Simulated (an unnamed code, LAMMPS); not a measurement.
**What do other settings change for glassy 68TiO2-32SiO2 (mol %) (84 atoms)?**

Density of this cell: 2.97 g/cm³. The cell holds 84 atoms: 19 Ti, 9 Si and 56 O. Its edges and angles: a = 10.481 Å, b = 10.481 Å, c = 10.481 Å, α = 90.0°, β = 90.0°, γ = 90.0°. 84 atoms (19 Ti, 9 Si, 56 O) placed at random at 3.07 g/cm³, melted at 4000 K for 10 ps at fixed volume with the Morse and Coulomb pair potential with partial charges (Pedone, Malavasi, Menziani, Cormack and Segre, J. Phys. Chem. B 110, 11780 (2006)). Quenched from 4000 K to 300 K at 10 K/ps and fixed volume, held 10 ps at zero pressure.

Geometry: as built.

Reference run: Kohn-Sham DFT, PBE, PAW (set soft_2), plane waves (unnamed code), cutoff 420 eV, Γ point, gaussian smearing of 0.025 eV.

* r.m.s. force component: 1.13 eV/Å
* pressure: 8.035 GPa
* gap (highest filled to lowest empty level): 2.197 eV
* SCF cycles: 12
* time: 11 s on 4 threads of Intel Xeon Platinum 8488C (Sapphire Rapids), shared host

Q: Estimate how much each variant changes the results, and its time and memory.
- functional HSE06
- functional r2SCAN (500 eV)
- functional LDA
- functional PBE0
- functional PBEsol
- functional B3LYP

Each row is set against the plane-wave reference (Kohn-Sham DFT, PBE, PAW (set soft_2), plane waves; r.m.s. force component 1.13 eV/Å). Times are for 4 threads of Intel Xeon Platinum 8488C (Sapphire Rapids), shared host. The reference's time includes grids, which some other runs skip.

```csv
run,"Δ force, r.m.s. (meV/Å)",share of r.m.s. force (%),Δ pressure (GPa),Δ gap (eV),cycles,time,host memory (GiB)
reference,-,-,-,-,12,11 s,1.6
functional HSE06,145,12.8,-5.25,1.49,25,3.6 min,3.9
functional r2SCAN (500 eV),103,9.11,-3.98,0.309,12,30 s,3.3
functional LDA,154,13.7,-8.24,-0.0441,13,11 s,1.5
functional PBE0,146,13.0,-5.34,2.26,25,3.7 min,3.9
functional PBEsol,80.5,7.12,-3.90,-0.0051,13,12 s,1.6
functional B3LYP,122,10.8,-2.45,1.75,24,3.1 min,3.9
```

Among the changes of functional, dispersion, potentials or spin set against this reference, functional LDA moves the forces most, by 154 meV/Å r.m.s. (14 %). The gap changes by +1.49 eV with HSE06. 

[Logs are printed without paths, hosts, clocks, repeated set-up lines and the standing remarks that a program may print on its own settings, such as how far it seeks lower states.]

[Hosts, paths, dates, database ids (printed as entryN), source tags and the programs' standing remarks are cut or masked in the printed files.]
